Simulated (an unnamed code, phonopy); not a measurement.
# TiCo: optical frequency at Gamma without the LO-TO term against V/V0, fitted and tested on a withheld row

System: TiCo, 1 Ti and 1 Co in the cell, space group Pm-3m. Cell as run: a = 2.985, b = 2.985, c = 2.985 Å, angles 90.0, 90.0, 90.0°, 2 atoms. From the study “Grüneisen parameters and expansion of TiCo (Pm-3m)”.

Method: DFT PBE, scalar-relativistic, plane waves, PAW (unnamed code). Settings shared by all rows: cutoff 420 eV, Gaussian occupations.

The table, with one value held back:

```tsv
V/V0	optical frequency at Gamma without the LO-TO term (cm⁻¹)
0.97	?
0.985	234.07
1	227.46
1.015	220.92
1.03	214.46
1.05	205.95
```

**Question.** Choose a law, fit it, and give the withheld optical frequency at Gamma without the LO-TO term (V/V0 = 0.97).

**Law.** A mode with a constant Grüneisen parameter γ obeys ln ω = const − γ ln V, a straight line in u = ln(V/1.015). In symbols, ln ω = c0 + c1 u, with optical frequency at Gamma without the LO-TO term in cm⁻¹.

**Fit.** Least squares on 5 rows: the means are 7.3620e-4 for u and 5.39522 for ln ω; the sums about the means are Sxx = 0.00248365 and Sxy = -0.004975. So c1 = Sxy/Sxx = -2.0031 and c0 = 5.39522 − c1 × 7.3620e-4 = 5.39669.

```tsv
V/V0	u	ln ω	computed	fit	computed − fit
0.985	-0.030002	5.4556	234.07	234.343	-0.273
1	-0.014889	5.4270	227.46	227.355	0.105
1.015	0	5.3978	220.92	220.675	0.245
1.03	0.01467	5.3681	214.46	214.284	0.176
1.05	0.033902	5.3276	205.95	206.186	-0.236
```

The slope gives γ = −c1 = 2: the frequency falls as the cell expands.

**Prediction.** At V/V0 = 0.97, u = -0.045348, the fit gives ln ω = 5.4875, so the law predicts 241.659 cm⁻¹. The computed value is 240.72 cm⁻¹, 0.939 below the prediction (0.4 % of it). The row lies beyond the fitted rows, so this is an extrapolation.

Wall times in the study that this comes from, which may hold more runs than are used here (unnamed code, PBE, spin-polarised, TiCo, 2 atoms, cutoff 420 eV), all on 8 threads of Arm Neoverse V1, shared host:

| run | k-mesh | q-mesh | runs | wall time |
| --- | --- | --- | --- | --- |
| SCF | 6×6×6 | – | 1 | 0.94 s |
| cell relaxation | 14×14×14 | – | 1 | 4.9 s |
| cell relaxation | 16×16×16 | – | 1 | 6.2 s |
| DFPT phonons | 16×16×16 | 4×4×4 | 6 | 8.5 to 11 min each |
| SCF | 16×16×16 | – | 5 | 3.1 to 3.8 s each |

[Logs are printed without paths, hosts, clocks, repeated set-up lines and the standing remarks that a program may print on its own settings, such as how far it seeks lower states.]

[Hosts, paths, dates, database ids (printed as entryN), source tags and the programs' standing remarks are cut or masked in the printed files.]

[A step with changed settings may run another functional than the one named; its input shows which.]

[Pressures of single members of a volume series are the stress at the run's cutoff; with an incomplete basis they can lie off −dE/dV of the same runs, and they are not shown converged.]
